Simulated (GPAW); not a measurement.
# Quasiparticle gap of Li2HN (Imm2) in GPAW, part 2 of 2

How does a plane-wave GW calculation on Li2HN (Imm2) run from the first input to the gap?

GPAW 26.7.0; LDA and many-body steps on it, plane waves. Known limits of the many-body steps: not at the basis limit; coarse k mesh.

So far. Step 3 (Bands along the symmetry lines): The gap is 2.640 eV, −0.002 eV from the run before at this level. Step 4 (Empty states on the mesh, 4×4×4 mesh, 49 bands): On this mesh the gap is 2.641 eV.

## Step 5: Screening and self-energy, 4×4×4 mesh, 39 bands, screening to 65 eV

G0W0 replaces the xc potential by the self-energy, built once from these orbitals. Only a window of levels is corrected, while the sums run over the empty bands that the input names.

This step: G0W0 on LDA, plane waves, PAW.

Contents of run.py:

```python
import json
import numpy as np
from gpaw.mpi import world
from gpaw.response.g0w0 import G0W0

gw = G0W0('full.gpw',
    filename='gw',
    kpts=[0, 17],
    bands=(2, 6),
    ecut=65,
    nbands=39,
    integrate_gamma='WS',
    ppa=True)
gw.calculate()
res = {mode: {k: v for k, v in r.items() if k != 'sigma_eskwn'}
       for mode, r in gw.all_results.items()}

if world.rank == 0:
    with open('result.json', 'w') as f:
        json.dump(res, f, default=lambda x: x.tolist())
```

The run is started by

```
$ mpirun -n 4 gpaw python run.py
```

Numbers of over 12 decimals in the logs are rounded to 6 here.

Log:

```text
Using integrator: PointIntegrator
FrequencyGridDescriptor(from 0.000+0.000j to 0.000+27.211j eV, 2 points)
Nonperiodic BCs:  [False False False]
Using integrator: PointIntegrator
FrequencyGridDescriptor(from 0.000+0.000j to 0.000+27.211j eV, 2 points)
Nonperiodic BCs:  [False False False]
  ___  _ _ _
 |   || | | |
 | | || | | |
 |__ ||_____|
 |___|

BZ k-points: Symmetries present (total): 4

  [... matrices ...]
64 k-points: 4 x 4 x 4 Monkhorst-Pack grid + [1/8,1/8,1/8]
18 k-points in the irreducible part of the Brillouin zone
       k-points in crystal coordinates                weights
   0:     0.00000000    0.00000000    0.00000000          1/64
   1:     0.25000000   -0.25000000   -0.25000000          2/64
   2:     0.25000000   -0.25000000    0.00000000          4/64
   3:     0.25000000   -0.25000000    0.25000000          2/64
   4:     0.25000000    0.00000000   -0.25000000          4/64
   5:     0.25000000    0.00000000    0.00000000          4/64
   6:     0.25000000    0.25000000   -0.25000000          2/64
   7:     0.25000000    0.25000000    0.25000000          2/64
   8:     0.50000000    0.00000000    0.00000000          2/64
   9:     0.50000000    0.00000000    0.25000000          8/64
          ...
  17:     0.50000000    0.50000000    0.50000000          1/64

Distributing spins, k-points and bands (1 x 2 x 4) over 4 processes
Number of blocks: 1

Quasi particle states:
k-points (IBZ indices): [0, 17]
Band range: (2, 6)
  [... matrices ...]
Computational parameters:
Plane wave cut-off: 65 eV
Number of bands: 39
Coulomb cutoff: None
Broadening: 0.1 eV

fxc modes: GW
Kernel: RPA
Using Godby-Needs plasmon-pole approximation:
  Fitting energy: i*E0, E0 = 1.000 Hartree
Summing all q:

Calculating screened Coulomb potential
No Coulomb truncation
FrequencyGridDescriptor(from 0.000+0.000j to 0.000+27.211j eV, 2 points)
Removing empty qpoint cache files...

Calculating chi0 body with:
    Ground state adapter containing:
    Number of spins: 1
    Number of kpoints: 64
    Number of irreducible kpoints: 18
    Number of completely occupied states: 4
    Number of partially occupied states: 4
    Occupied states memory: 0.565247 M / cpu

    Linear response parametrization:
    q_c: [0.0, 0.0, 0.0]
    Number of frequency points: 2
    Planewave cutoff: 65.0
    Number of bands: 39
    Number of planewaves: 35
    Broadening (eta): 1e-06
    comm.size: 4
    kncomm.size: 4
    blockcomm.size: 1

    Memory estimate of potentially large arrays:
        chi0_wGG: 0.037384 M / cpu
Integrating chi0 body.

Symmetries of q_c:
    Direct symmetries (Uq -> q): 4
    Indirect symmetries (TUq -> q): 4
In total 8 allowed symmetries.

  [... matrices ...]
18 groups of equivalent kpoints. 71.875% reduction.

Integral kind: response function
Integrating chi0 head and wings.

Symmetries of q_c:
    Direct symmetries (Uq -> q): 4
    Indirect symmetries (TUq -> q): 4
In total 8 allowed symmetries.

  [... matrices ...]
18 groups of equivalent kpoints. 71.875% reduction.

Integral kind: response function wings

Calculating chi0 body with:
    Ground state adapter containing:
    Number of spins: 1
    Number of kpoints: 64
    Number of irreducible kpoints: 18
    Number of completely occupied states: 4
    Number of partially occupied states: 4
    Occupied states memory: 0.565247 M / cpu

    Linear response parametrization:
[... the further q-points ...]

Results:
f:      Occupation numbers
eps:     KS-eigenvalues [eV]
vxc:     KS vxc [eV]
exx:     Exact exchange [eV]
sigma:   Self-energies [eV]
dsigma:  Self-energy derivatives
Z:       Renormalization factors
qp:      QP-energies [eV]

k-point 0 (0): (0.000, 0.000, 0.000)                GW
band       f     eps     vxc     exx   sigma  dsigma       Z      qp
                                                                   GW
   2   1.000   1.488 -16.703 -20.425   3.119  -0.281   0.781   1.018
   3   1.000   1.522 -16.704 -20.591   3.254  -0.283   0.780   1.027
   4   0.000   4.339 -11.528  -6.910  -3.355  -0.216   0.822   5.377
   5   0.000   8.494  -9.980  -4.517  -3.642  -0.211   0.826   9.998

k-point 1 (17): (0.500, 0.500, 0.500)                GW
band       f     eps     vxc     exx   sigma  dsigma       Z      qp
                                                                   GW
   2   1.000  -0.544 -14.335 -18.977   3.315  -0.291   0.774  -1.572
   3   1.000   0.192 -14.833 -19.060   3.293  -0.287   0.777  -0.534
   4   0.000   4.163  -9.620  -4.947  -3.331  -0.204   0.830   5.277
   5   0.000   9.917 -11.087  -5.369  -3.933  -0.233   0.811  11.365
```

Wall time 9.9 s (4 MPI ranks of Arm Neoverse V2, shared host); peak memory 0.85 GiB; 39 s of CPU time.

Numbers from this step:

```yaml
g0w0_gap_on_the_points_computed: 4.250 eV
least_direct_g0w0_gap_on_the_computed_points: 4.350 eV
z_at_the_valence_top: 0.7796
z_at_the_conduction_bottom: 0.8302
starting_gap_on_the_mesh: 2.641 eV
k_of_the_valence_top: 0, 0, 0
k_of_the_conduction_bottom: 0.5, 0.5, 0.5
```

The gap on the mesh goes from 2.64 eV to 4.25 eV, a correction of +1.61 eV.

Limits: finite bands, cutoff and mesh; coarse k mesh. v1 is the top filled band, c1 the lowest empty one. Levels before and after the correction, in eV, zero at the valence-band top of each column:

```csv
,conduction bottom,valence top
Kohn-Sham,2.64,0.00
G0W0,4.25,0.00
```

```csv
,level,energy (eV)
Kohn-Sham,Γ v2,-0.034
Kohn-Sham,Γ v1,0.000
Kohn-Sham,Γ c1,2.817
Kohn-Sham,Γ c2,6.972
Kohn-Sham,(0.5 0.5 0.5) v2,-2.065
Kohn-Sham,(0.5 0.5 0.5) v1,-1.329
Kohn-Sham,(0.5 0.5 0.5) c1,2.641
Kohn-Sham,(0.5 0.5 0.5) c2,8.396
G0W0,Γ v2,-0.010
G0W0,Γ v1,0.000
G0W0,Γ c1,4.350
G0W0,Γ c2,8.971
G0W0,(0.5 0.5 0.5) v2,-2.599
G0W0,(0.5 0.5 0.5) v1,-1.561
G0W0,(0.5 0.5 0.5) c1,4.250
G0W0,(0.5 0.5 0.5) c2,10.338
```

## Step 6: Where the time went

Times are wall times on 4 MPI ranks of Arm Neoverse V2, shared host, good to a factor of about two.

```csv
step,time,share,memory (GiB)
ground state,11 s,32 %,0.67
bands along the symmetry lines,5.6 s,16 %,0.67
empty states on the mesh,8 s,23 %,0.66
screening and self-energy,9.9 s,28 %,0.85
```

## Step 7: Results

- LDA gap: 2.64 eV, indirect
- G0W0 gap on the mesh: 4.25 eV
- GW settings: 4×4×4 mesh, 39 bands, screening to 65 eV, Godby-Needs plasmon pole
- known limits: not at the basis limit; coarse k mesh

What this shows: G0W0 moves the gap on the mesh from 2.64 eV to 4.25 eV (+1.61 eV), with Z of 0.78 and 0.83 at the edges. Only 2 of the mesh's irreducible points were corrected, so a valley elsewhere could overtake. Bands and cutoff are finite, so the gap is not at the basis limit. The miss can reach some tenths of an eV and take either sign; the mesh is an error of its own. These stock PAW sets were not made for GW. In the G0W0 run levels were corrected at 2 k points alone, so a gap called «on the mesh» is the least over those, and an edge elsewhere would be missed. The 4×4×4 mesh is coarse for this cell, which bears on the long-range parts of exchange and screening.

[Paths, hosts, dates, memory and timing lines, banners, echoed tables and standing remarks are left out of the program output.]

[Logs are printed without paths, hosts, clocks, repeated set-up lines and the standing remarks that a program may print on its own settings, such as how far it seeks lower states.]

[Runs of the session that timed out or met a known fault of the program may be left out.]

[Hosts, paths, dates, database ids (printed as entryN), source tags and the programs' standing remarks are cut or masked in the printed files.]
